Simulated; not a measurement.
**Hyperfine shifts in LiFeSi2O6 from spin-polarised DFT**

Aim: the shifts that the unpaired electrons of Fe give to the NMR lines of 7Li, 29Si and 17O in LiFeSi2O6 at 320 K.

Main program and level: unnamed code; DFT, PBEsol+U, plane-wave PAW, default files (PAW set soft_2), collinear spin, scalar-relativistic.

### 1. Set-up

Symmetry: C222, No. 21, orthorhombic system. Conventional cell: a = 5.372 Å, b = 9.326 Å, c = 5.640 Å, α = 90.00°, β = 90.00°, γ = 90.00°. Fe has 4 O at 1.88 Å nearest. Nearest to Si lie 4 O at 1.63 Å. Nearest to O lie 1 Si at 1.63 Å and 1 Fe at 1.88 Å and 1 Li at 1.98 Å. O has 2 Si at 1.63 Å nearest. Farther neighbours and most contacts between anions are not listed.

The cell is a computed entry of the Materials Project; it need not be the form that is stable at ambient conditions. The run's cell holds 20 atoms, a multiple of the primitive cell, so that one ion can be reversed against another. The atoms were relaxed beforehand at this level of theory at fixed cell, with all moments parallel.

### 2. Saturated spin state

With all Fe moments parallel, the spin density at each nucleus is that of the fully magnetised paramagnet. A Hubbard U holds the open shell closer to the ion than the plain functional does, which changes how much spin reaches the ligands.

The input, input.yaml:

```yaml
crystal:
  lattice:
    - [-10.744108, 0.0, 0.0]
    - [2.686027, -4.662813, 0.0]
    - [0.0, 0.0, 5.640242]
  atoms:
    - { symbol: Fe, position: [0.25, 0.0, -1.37e-08], spin: 5.0 }
    - { symbol: Fe, position: [0.75, 0.0, -1.37e-08], spin: 5.0 }
    - { symbol: Si, position: [0.25, 0.5, 0.3363183365] }
    - { symbol: Si, position: [0.75, 0.5, 0.3363183365] }
    - { symbol: Si, position: [0.0, 0.5, 0.6636816638] }
    - { symbol: Si, position: [0.5, 0.5, 0.6636816638] }
    - { symbol: O, position: [0.1851063131, 0.213690152, 0.1700630387] }
    - { symbol: O, position: [0.6851063131, 0.213690152, 0.1700630387] }
    - { symbol: O, position: [0.4217387574, 0.2136901355, 0.8299369584] }
    - { symbol: O, position: [0.9217387574, 0.2136901355, 0.8299369584] }
    - { symbol: O, position: [0.3797038269, 0.5188153077, 0.4999999999] }
    - { symbol: O, position: [0.8797038269, 0.5188153077, 0.4999999999] }
    - { symbol: O, position: [0.1202961731, 0.4811846923, 0.4999999999] }
    - { symbol: O, position: [0.6202961731, 0.4811846923, 0.4999999999] }
    - { symbol: O, position: [0.0782612426, 0.7863098645, 0.8299369584] }
    - { symbol: O, position: [0.5782612426, 0.7863098645, 0.8299369584] }
    - { symbol: O, position: [0.3148936869, 0.786309848, 0.1700630387] }
    - { symbol: O, position: [0.8148936869, 0.786309848, 0.1700630387] }
    - { symbol: Li, position: [0.0, 0.0, 1.94e-08] }
    - { symbol: Li, position: [0.5, 0.0, 1.94e-08] }
magnetization:
  spin_polarized: true
kpoints:
  mp_grid: { grid: [3, 5, 4] }
scf:
  lower_state_search: "off"
  occupations: { method: fermi_dirac, width: 0.02 }
hamiltonian:
  xc: pbesol
  hubbard: [{ species: Fe, l: d, u_eff: 4 }]
output:
  efg:
    contact_densities: true
    quadrupole_moments_barn: { O: -0.02558, Li: -0.0401 }
  forces: false
  write_density: true
  write_potential: true
  elf: true
  volumetric_format: npy
```

Run with:

```console
dft run input.yaml --threads 4 --pin off --max-ram 16384MiB --backend cpu --events-out ev --progress --plain --runs-dir out
```

Numbers of over 12 decimals in the logs are rounded to 6 here.

What it wrote:

```text
[a pick of lines, long numbers rounded; other set-up, energy and force rows are left out]
Functional definition: PBEsol
Crystal: 20 atoms, lattice volume = 282.564 Å³
Basis set: ecut = 420 eV, 5521 PW (Γ)
Symmetry: 4 space group operations
Magnetic group: BNS 21.38 (UNI 136), of the structure as read, at distance tolerance 6.6e-5 Å
k-points: 24 of 60 (time reversal used)
Functional: x = pbesol(κ = 0.804, μ = 0.123457), c = pbesol(β = 0.046)
SCF iter   1: F=—  HF=-18546.802497 eV  |F-HF|=—  |Δ(HF+E_count)|=         —  Δρ=2.21e-1 (↑4.85e-2 ↓2.21e-1)  dr2=2.28e2  dr2_m=2.64e1  M=5.614 μB ∫|m|=5.781 μB  β_m=0.30  ethr=3.10e-3  ⟨swp⟩=6.5  Hψ=18046  notcnv=0  defer=103
preconditioner: auto → Kerker (q_TF=auto, 2.385 Å⁻¹)  [metal: Δε(μ)=0.005 eV  Ē_g=15.094 eV  σ=0.020 eV  W_gap=0.06  n_scr=62 (ndim 8)  ℏωp=22.7 eV  f_vac=0.067  D(μ)=22.29/eV (n_scr^D=270)]
SCF iter   2: F=—  HF=-18538.999034 eV  |F-HF|=—  |Δ(HF+E_count)|=    7.80e0  Δρ=7.05e-2 (↑4.87e-2 ↓7.05e-2)  dr2=2.96e1  dr2_m=1.22e0  M=10.000 μB ∫|m|=10.005 μB  β_m=1.00  ethr=3.10e-3  ⟨swp⟩=4.0  Hψ=9840  notcnv=0  defer=774
preconditioner: auto → Resta (q_TF=auto, 2.385 Å⁻¹)  ε∞=3.2  [insulator: Δε(μ)=2.913 eV  Ē_g=15.264 eV  σ=0.020 eV  W_gap=1.00  n_scr=62 (ndim 8)  ℏωp=22.7 eV  f_vac=0.054  D(μ)=0.00/eV (n_scr^D=0)  ε∞_Penn≈3.2]
SCF iter   3: F=—  HF=-18532.901446 eV  |F-HF|=—  |Δ(HF+E_count)|=    6.10e0  Δρ=2.86e-2 (↑2.86e-2 ↓2.85e-2)  dr2=8.04e0  dr2_m=1.77e-2  M=10.000 μB ∫|m|=10.014 μB  β_m=0.30  ethr=3.10e-3  ⟨swp⟩=2.9  Hψ=8494  notcnv=0  defer=826
SCF iter   4: F=—  HF=-18532.178214 eV  |F-HF|=—  |Δ(HF+E_count)|=   7.23e-1  Δρ=2.00e-2 (↑1.16e-2 ↓2.00e-2)  dr2=1.75e0  dr2_m=1.55e-1  M=10.000 μB ∫|m|=10.011 μB  β_m=0.30  ethr=3.10e-3  ⟨swp⟩=2.8  Hψ=8519  notcnv=0  defer=828
SCF iter   5: F=—  HF=-18532.620369 eV  |F-HF|=—  |Δ(HF+E_count)|=   4.42e-1  Δρ=1.66e-2 (↑1.08e-2 ↓1.66e-2)  dr2=1.89e0  dr2_m=3.70e-2  M=10.000 μB ∫|m|=10.022 μB  β_m=1.00  ethr=1.39e-3  ⟨swp⟩=2.7  Hψ=7748  notcnv=0  defer=822
SCF iter   6: F=—  HF=-18532.454776 eV  |F-HF|=—  |Δ(HF+E_count)|=   1.66e-1  Δρ=8.64e-3 (↑8.64e-3 ↓7.69e-3)  dr2=7.72e-1  dr2_m=2.17e-3  M=10.000 μB ∫|m|=10.024 μB  β_m=0.30  ethr=1.39e-3  ⟨swp⟩=2.0  Hψ=4864  notcnv=0  defer=820
SCF iter   7: F=—  HF=-18532.431194 eV  |F-HF|=—  |Δ(HF+E_count)|=   2.36e-2  Δρ=3.52e-3 (↑3.52e-3 ↓1.96e-3)  dr2=3.66e-2  dr2_m=1.39e-2  M=10.000 μB ∫|m|=10.023 μB  β_m=0.30  ethr=6.13e-4  ⟨swp⟩=2.3  Hψ=5765  notcnv=0  defer=820
SCF iter   8: F=—  HF=-18532.478478 eV  |F-HF|=—  |Δ(HF+E_count)|=   4.73e-2  Δρ=2.98e-3 (↑2.98e-3 ↓1.21e-3)  dr2=2.66e-2  dr2_m=7.53e-3  M=10.000 μB ∫|m|=10.025 μB  β_m=0.30  ethr=2.90e-5  ⟨swp⟩=2.4  Hψ=5705  notcnv=0  defer=820
SCF iter   9: F=—  HF=-18532.509975 eV  |F-HF|=—  |Δ(HF+E_count)|=   3.15e-2  Δρ=3.13e-3 (↑1.35e-3 ↓3.13e-3)  dr2=1.45e-2  dr2_m=1.21e-2  M=10.000 μB ∫|m|=10.025 μB  β_m=0.30  ethr=2.11e-5  ⟨swp⟩=2.8  Hψ=6409  notcnv=0  defer=820
SCF iter  10: F=—  HF=-18532.521740 eV  |F-HF|=—  |Δ(HF+E_count)|=   1.18e-2  Δρ=2.37e-3 (↑8.81e-4 ↓2.37e-3)  dr2=1.09e-2  dr2_m=6.10e-3  M=10.000 μB ∫|m|=10.026 μB  β_m=0.30  ethr=1.15e-5  ⟨swp⟩=1.8  Hψ=4004  notcnv=0  defer=820
SCF iter  11: F=—  HF=-18532.526090 eV  |F-HF|=—  |Δ(HF+E_count)|=   4.35e-3  Δρ=9.58e-4 (↑9.58e-4 ↓5.78e-4)  dr2=1.06e-3  dr2_m=1.34e-3  M=10.000 μB ∫|m|=10.028 μB  β_m=1.00  ethr=8.67e-6  ⟨swp⟩=2.7  Hψ=6144  notcnv=0  defer=820
SCF iter  12: F=—  HF=-18532.529725 eV  |F-HF|=—  |Δ(HF+E_count)|=   3.64e-3  Δρ=4.05e-4 (↑1.72e-4 ↓4.05e-4)  dr2=3.47e-4  dr2_m=1.90e-4  M=10.000 μB ∫|m|=10.030 μB  β_m=0.30  ethr=8.40e-7  ⟨swp⟩=2.0  Hψ=6711  notcnv=0  defer=820
SCF iter  13: F=—  HF=-18532.530988 eV  |F-HF|=—  |Δ(HF+E_count)|=   1.26e-3  Δρ=2.96e-4 (↑2.73e-4 ↓2.96e-4)  dr2=8.12e-4  dr2_m=3.34e-5  M=10.000 μB ∫|m|=10.031 μB  β_m=1.00  ethr=2.76e-7  ⟨swp⟩=2.0  Hψ=6668  notcnv=0  defer=820
SCF iter  14: F=—  HF=-18532.531409 eV  |F-HF|=—  |Δ(HF+E_count)|=   4.21e-4  Δρ=1.20e-4 (↑1.20e-4 ↓8.78e-5)  dr2=7.89e-6  dr2_m=2.65e-5  M=10.000 μB ∫|m|=10.032 μB  β_m=0.30  ethr=2.76e-7  ⟨swp⟩=2.1  Hψ=5227  notcnv=0  defer=820
SCF iter  15: F=—  HF=-18532.531837 eV  |F-HF|=—  |Δ(HF+E_count)|=   4.29e-4  Δρ=1.04e-4 (↑8.30e-5 ↓1.04e-4)  dr2=1.82e-6  dr2_m=2.15e-5  M=10.000 μB ∫|m|=10.032 μB  β_m=0.30  ethr=6.26e-9  ⟨swp⟩=2.0  Hψ=6662  notcnv=0  defer=820
SCF iter  16: F=—  HF=-18532.532021 eV  |F-HF|=—  |Δ(HF+E_count)|=   1.84e-4  Δρ=8.53e-5 (↑6.50e-5 ↓8.53e-5)  dr2=1.61e-6  dr2_m=1.35e-5  M=10.000 μB ∫|m|=10.032 μB  β_m=0.65  ethr=1.44e-9  ⟨swp⟩=2.0  Hψ=6428  notcnv=0  defer=820
SCF iter  17: F=—  HF=-18532.532238 eV  |F-HF|=—  |Δ(HF+E_count)|=   2.17e-4  Δρ=2.48e-5 (↑1.25e-5 ↓2.48e-5)  dr2=3.08e-7  dr2_m=7.05e-7  M=10.000 μB ∫|m|=10.032 μB  β_m=0.82  ethr=1.28e-9  ⟨swp⟩=3.0  Hψ=8554  notcnv=0  defer=820
SCF iter  18: F=—  HF=-18532.532239 eV  |F-HF|=—  |Δ(HF+E_count)|=   1.76e-6  Δρ=8.39e-6 (↑4.04e-6 ↓8.39e-6)  dr2=2.40e-7  dr2_m=4.51e-8  M=10.000 μB ∫|m|=10.032 μB  β_m=0.87  ethr=7.94e-11  ⟨swp⟩=14.0  Hψ=23035  notcnv=0
SCF iter  19: F=—  HF=-18532.532239 eV  |F-HF|=—  |Δ(HF+E_count)|=   1.83e-7  Δρ=1.26e-5 (↑6.57e-6 ↓1.26e-5)  dr2=8.69e-7  dr2_m=3.40e-8  M=10.000 μB ∫|m|=10.032 μB  β_m=0.60  ethr=1.91e-10  ⟨swp⟩=2.0  Hψ=6425  notcnv=0  recentre
[...]
atom   2  Fe V_zz =    -3.213536   η = 0.6646   by run symmetry: allowed
            electrostatic potential = -3195.808166 V   contact ρ = 100346.787800 e/Å³   contact ρ_s (e/Å³): all electrons -4.094104, valence +6.282432
  atom   3  Si V_zz =    -1.225796   η = 0.7548   by run symmetry: allowed
            electrostatic potential = -1354.104387 V   contact ρ = 12752.218692 e/Å³   contact ρ_s (e/Å³): all electrons +0.374536, valence +0.378780
  atom   4  Si V_zz =    -1.225796   η = 0.7548   by run symmetry: allowed
            electrostatic potential = -1354.104387 V   contact ρ = 12752.218692 e/Å³   contact ρ_s (e/Å³): all electrons +0.374536, valence +0.378780
  atom   5  Si V_zz =    -1.225803   η = 0.7548   by run symmetry: allowed
            electrostatic potential = -1354.104389 V   contact ρ = 12752.218702 e/Å³   contact ρ_s (e/Å³): all electrons +0.374537, valence +0.378781
  atom   6  Si V_zz =    -1.225803   η = 0.7548   by run symmetry: allowed
            electrostatic potential = -1354.104389 V   contact ρ = 12752.218702 e/Å³   contact ρ_s (e/Å³): all electrons +0.374537, valence +0.378781
  atom   7  O  V_zz =    +6.473817   η = 0.3728   by run symmetry: allowed   C_q = -4.0042 MHz
            electrostatic potential = -618.141799 V   contact ρ = 2141.516558 e/Å³   contact ρ_s (e/Å³): all electrons +0.619986, valence +0.869148
  atom   8  O  V_zz =    +6.473817   η = 0.3728   by run symmetry: allowed   C_q = -4.0042 MHz
            electrostatic potential = -618.141799 V   contact ρ = 2141.516558 e/Å³   contact ρ_s (e/Å³): all electrons +0.619986, valence +0.869148
  atom   9  O  V_zz =    +6.473888   η = 0.3727   by run symmetry: allowed   C_q = -4.0042 MHz
            electrostatic potential = -618.141808 V   contact ρ = 2141.516555 e/Å³   contact ρ_s (e/Å³): all electrons +0.619989, valence +0.869153
  atom  10  O  V_zz =    +6.473888   η = 0.3727   by run symmetry: allowed   C_q = -4.0042 MHz
            electrostatic potential = -618.141808 V   contact ρ = 2141.516555 e/Å³   contact ρ_s (e/Å³): all electrons +0.619989, valence +0.869153
  atom  11  O  V_zz =   +10.458141   η = 0.0682   by run symmetry: allowed   C_q = -6.4686 MHz
            electrostatic potential = -617.833263 V   contact ρ = 2139.379137 e/Å³   contact ρ_s (e/Å³): all electrons +0.093482, valence +0.111580
  atom  12  O  V_zz =   +10.458141   η = 0.0682   by run symmetry: allowed   C_q = -6.4686 MHz
            electrostatic potential = -617.833263 V   contact ρ = 2139.379137 e/Å³   contact ρ_s (e/Å³): all electrons +0.093482, valence +0.111580
  atom  13  O  V_zz =   +10.458141   η = 0.0682   by run symmetry: allowed   C_q = -6.4686 MHz
            electrostatic potential = -617.833263 V   contact ρ = 2139.379137 e/Å³   contact ρ_s (e/Å³): all electrons +0.093482, valence +0.111580
  atom  14  O  V_zz =   +10.458141   η = 0.0682   by run symmetry: allowed   C_q = -6.4686 MHz
            electrostatic potential = -617.833263 V   contact ρ = 2139.379137 e/Å³   contact ρ_s (e/Å³): all electrons +0.093482, valence +0.111580
  atom  15  O  V_zz =    +6.473888   η = 0.3727   by run symmetry: allowed   C_q = -4.0042 MHz
            electrostatic potential = -618.141808 V   contact ρ = 2141.516555 e/Å³   contact ρ_s (e/Å³): all electrons +0.619989, valence +0.869153
  atom  16  O  V_zz =    +6.473888   η = 0.3727   by run symmetry: allowed   C_q = -4.0042 MHz
            electrostatic potential = -618.141808 V   contact ρ = 2141.516555 e/Å³   contact ρ_s (e/Å³): all electrons +0.619989, valence +0.869153
  atom  17  O  V_zz =    +6.473817   η = 0.3728   by run symmetry: allowed   C_q = -4.0042 MHz
            electrostatic potential = -618.141799 V   contact ρ = 2141.516558 e/Å³   contact ρ_s (e/Å³): all electrons +0.619986, valence +0.869148
  atom  18  O  V_zz =    +6.473817   η = 0.3728   by run symmetry: allowed   C_q = -4.0042 MHz
            electrostatic potential = -618.141799 V   contact ρ = 2141.516558 e/Å³   contact ρ_s (e/Å³): all electrons +0.619986, valence +0.869148
  atom  19  Li V_zz =    +0.008613   η = 0.4362   by run symmetry: allowed   C_q = -0.0084 MHz
            electrostatic potential = -166.661759 V   contact ρ = 93.009867 e/Å³   contact ρ_s (e/Å³): all electrons +0.026953, valence +0.026383
  atom  20  Li V_zz =    +0.008613   η = 0.4362   by run symmetry: allowed   C_q = -0.0084 MHz
            electrostatic potential = -166.661759 V   contact ρ = 93.009867 e/Å³   contact ρ_s (e/Å³): all electrons +0.026953, valence +0.026383
--- Band table (eV; the first three rows and the last of 48) ---
  k-point 0 ↑: bands = ["-87.8303", "-87.8303", "-53.9557", "-53.9557", "-53.9365", "-53.9365", "-53.9055", "-53.9055", "-39.5406", "-39.5397", "-16.6588", "-16.1593", "-16.1360", "-15.3074", "-15.1967", "-14.9496", "-14.9346", "-14.8639", "-14.6992", "-14.6588", "-14.6406", "-14.6131", "-6.4533", "-5.4847", "-5.3856", "-4.7124", "-4.3092", "-4.2881", "-4.0846", "-4.0435", "-4.0214", "-4.0035", "-3.9536", "-3.6480",  [...]
  k-point 1 ↑: bands = ["-87.8303", "-87.8303", "-53.9557", "-53.9557", "-53.9365", "-53.9365", "-53.9055", "-53.9055", "-39.5406", "-39.5397", "-16.6320", "-16.1527", "-16.1319", "-15.4385", "-15.1965", "-14.9616", "-14.8700", "-14.8250", "-14.6957", "-14.6617", "-14.6403", "-14.6089", "-6.5161", "-5.5097", "-5.3714", "-4.6488", "-4.3161", "-4.2944", "-4.1548", "-4.0869", "-3.9988", "-3.9154", "-3.7797", "-3.6303",  [...]
  k-point 2 ↑: bands = ["-87.8303", "-87.8303", "-53.9557", "-53.9557", "-53.9365", "-53.9365", "-53.9055", "-53.9055", "-39.5406", "-39.5397", "-16.6028", "-16.1460", "-16.1277", "-15.5389", "-15.1962", "-14.9734", "-14.8762", "-14.7486", "-14.6924", "-14.6642", "-14.6400", "-14.6051", "-6.5749", "-5.5326", "-5.3570", "-4.5858", "-4.3180", "-4.2951", "-4.2205", "-4.1458", "-3.8823", "-3.7755", "-3.6931", "-3.6152",  [...]
  k-point 23 ↓: bands = ["-82.9835", "-82.9835", "-49.2132", "-49.2132", "-49.1947", "-49.1946", "-49.1877", "-49.1877", "-39.5386", "-39.5385", "-16.4647", "-16.2938", "-15.7232", "-15.4630", "-15.0175", "-14.7687", "-14.6289", "-14.4943", "-14.4272", "-14.3360", "-14.2757", "-14.2723", "-6.2150", "-5.6311", "-4.4673", "-3.8425", "-2.9536", "-2.8742", "-2.5491", "-2.3354", "-2.2269", "-1.9918", "-1.9104", "-1.5100", [...]
Occupation matrices written to <dir>
[key lines of the parts left out:]
SCF converged after 20 iterations
Magnetization: 10.0000 μB (68.0000 up, 58.0000 down)
Free energy (F): -18532.532239 eV
Fermi energy:    3.643838 eV
```

Wall time 38 s (4 threads of AMD EPYC 9R14 (Zen 4), shared host); peak memory 1.5 GiB.

The cell holds 10.00 μB on 2 Fe, so S = 2.50. The contact field is B = (2μ₀/3) μB ρ_s, 7.769 T for 1 e/Å³, and A_iso = γB/(2πS) sums over all ions. The valence part leaves out the polarisation of the shells that the files keep in the core (H has none; for Li and Na most or all inner electrons count as valence):

```
site  atom  atoms in cell                     links to Fe  field (T)  valence part (T)  A_iso (MHz)
  Li    19              2   2 Fe through links of 88° (4)      0.209             0.205         1.39
  Si     3              4  2 Fe through links of 139° (2)       2.91              2.94        -9.85
O(1)     7              8        bonded to 1 Fe at 1.88 Å       4.82              6.75        -11.1
O(2)    11              4              no Fe within 3.2 Å      0.726             0.867        -1.68
```

Spin density in the ac plane at fractional y = 0.481, with atoms of Si and O within 0.2 Å of it.

Ten even steps from '0' (-0.05 × 1e-2 e/Å³) to '9' (1.44 × 1e-2 e/Å³), each cell a mean:
```
110000000000001110000000000001
321000000000023321000000000023
542100000000134542100000000134
442100000000133442100000000133
111000000000111111000000000111
101220000012110101220000012110
002971000037300002971000037300
002991000158300002991000158300
001551000134100001551000134100
000001111111000000001111111000
000012322210000000012322210000
000013554310000000013554310000
000012443210000000012443210000
000001122100000000001122100000
000000000000000000000000000000
```
Columns run along a (10.7 Å), rows up along c (5.6 Å). Atoms in or near the plane, at fractional coordinates: Si at (0.25, 0.34), Si at (0.75, 0.34), Si at (0.00, 0.66), Si at (0.50, 0.66), O at (0.38, 0.50), O at (0.88, 0.50), O at (0.12, 0.50), O at (0.62, 0.50).

### 3. One ion reversed at a time

Above the ordering point the moments are not free: their couplings set the Weiss constant, which scales every shift. Reversing one ion measures these couplings, and shows at once how much of each shift that ion sends.

Changes to input.yaml since step 2:

```diff
@@ -6,4 +6,4 @@
   atoms:
-    - { symbol: Fe, position: [0.25, 0.0, -1.37e-08], spin: 5.0 }
-    - { symbol: Fe, position: [0.75, 0.0, -1.37e-08], spin: 5.0 }
+    - { symbol: Fe, position: [0.25, 0.0, -1.37e-08], spin: -3.7 }
+    - { symbol: Fe, position: [0.75, 0.0, -1.37e-08], spin: 3.7 }
     - { symbol: Si, position: [0.25, 0.5, 0.3363183365] }
@@ -41,5 +41 @@
   forces: false
-  write_density: true
-  write_potential: true
-  elf: true
-  volumetric_format: npy
```

What it wrote:

```text
[a pick of lines, long numbers rounded; other set-up, energy and force rows are left out]
[...]
atom   1  Fe V_zz =    -3.202666   η = 0.6659   by run symmetry: allowed
[...]
atom   2  Fe V_zz =    -3.202666   η = 0.6659   by run symmetry: allowed
[...]
atom   3  Si V_zz =    -1.226570   η = 0.7534   by run symmetry: allowed
[...]
atom   4  Si V_zz =    -1.226570   η = 0.7534   by run symmetry: allowed
[...]
atom   5  Si V_zz =    -1.216288   η = 0.7651   by run symmetry: allowed
[...]
atom   6  Si V_zz =    -1.216288   η = 0.7651   by run symmetry: allowed
[...]
atom   7  O  V_zz =    +6.471158   η = 0.3745   by run symmetry: allowed   C_q = -4.0026 MHz
[...]
atom   8  O  V_zz =    +6.471158   η = 0.3745   by run symmetry: allowed   C_q = -4.0026 MHz
[...]
atom   9  O  V_zz =    +6.461698   η = 0.3676   by run symmetry: allowed   C_q = -3.9967 MHz
[...]
atom  10  O  V_zz =    +6.461698   η = 0.3676   by run symmetry: allowed   C_q = -3.9967 MHz
[...]
atom  11  O  V_zz =   +10.457101   η = 0.0677   by run symmetry: allowed   C_q = -6.4679 MHz
[...]
atom  12  O  V_zz =   +10.457101   η = 0.0677   by run symmetry: allowed   C_q = -6.4679 MHz
[...]
atom  13  O  V_zz =   +10.457101   η = 0.0677   by run symmetry: allowed   C_q = -6.4679 MHz
[...]
atom  14  O  V_zz =   +10.457101   η = 0.0677   by run symmetry: allowed   C_q = -6.4679 MHz
[...]
atom  15  O  V_zz =    +6.461698   η = 0.3676   by run symmetry: allowed   C_q = -3.9967 MHz
[...]
atom  16  O  V_zz =    +6.461698   η = 0.3676   by run symmetry: allowed   C_q = -3.9967 MHz
[...]
atom  17  O  V_zz =    +6.471158   η = 0.3745   by run symmetry: allowed   C_q = -4.0026 MHz
[...]
atom  18  O  V_zz =    +6.471158   η = 0.3745   by run symmetry: allowed   C_q = -4.0026 MHz
[...]
atom  19  Li V_zz =    +0.008672   η = 0.4334   by run symmetry: allowed   C_q = -0.0084 MHz
[...]
atom  20  Li V_zz =    +0.008672   η = 0.4334   by run symmetry: allowed   C_q = -0.0084 MHz
[...]
Occupation matrices written to <dir>
```

Elapsed: 16 s, on 4 threads; peak memory 1.5 GiB; 58 s of CPU time.

The parallel state has -18532.5322 eV at zero smearing. Each flip reverses one ion with all its periodic images. It gives an energy and, by half the change of the contact field, the share of that set of ions in each shift at 320 K (ppm; atoms of one site can get unlike shares):

```
atom reversed  energy (eV)  change (meV)   Li                  Si                       O(1)         O(2)
          Fe1  -18532.5395          -7.3  513  429 / 7130 / 13800  192 / 521 / 23100 / 23400  1640 / 1920
```

In mean-field theory Θ = ΔE (S + 1) / (6 S k_B): Θ = -20 K. Couplings between an ion and its own images are missing, and in this cell images lie no farther than 1.2 times the shortest distance between magnetic ions, so couplings that may matter are lost and this Θ is not relied on. Θ = 0 is used for the shifts.

### 4. Other levels of theory

Spin transfer to the ligands hangs on how far the functional delocalises the open shell, so other levels show how much the fields depend on it.

Contact fields (T) with all moments parallel; times on 4 threads of AMD EPYC 9R14 (Zen 4), shared host.

```
            level  moment (μB)  time     Li    Si  O(1)   O(2)
PBEsol +U Fe 4 eV        10.00  38 s  0.209  2.91  4.82  0.726
PBEsol +U Fe 3 eV        10.00  30 s  0.223  3.01  5.01  0.758
```

(Part 1 of 2 ends here.)

[Logs are printed without paths, hosts, clocks, repeated set-up lines and the standing remarks that a program may print on its own settings, such as how far it seeks lower states.]

[Hosts, paths, dates, database ids (printed as entryN), source tags and the programs' standing remarks are cut or masked in the printed files.]
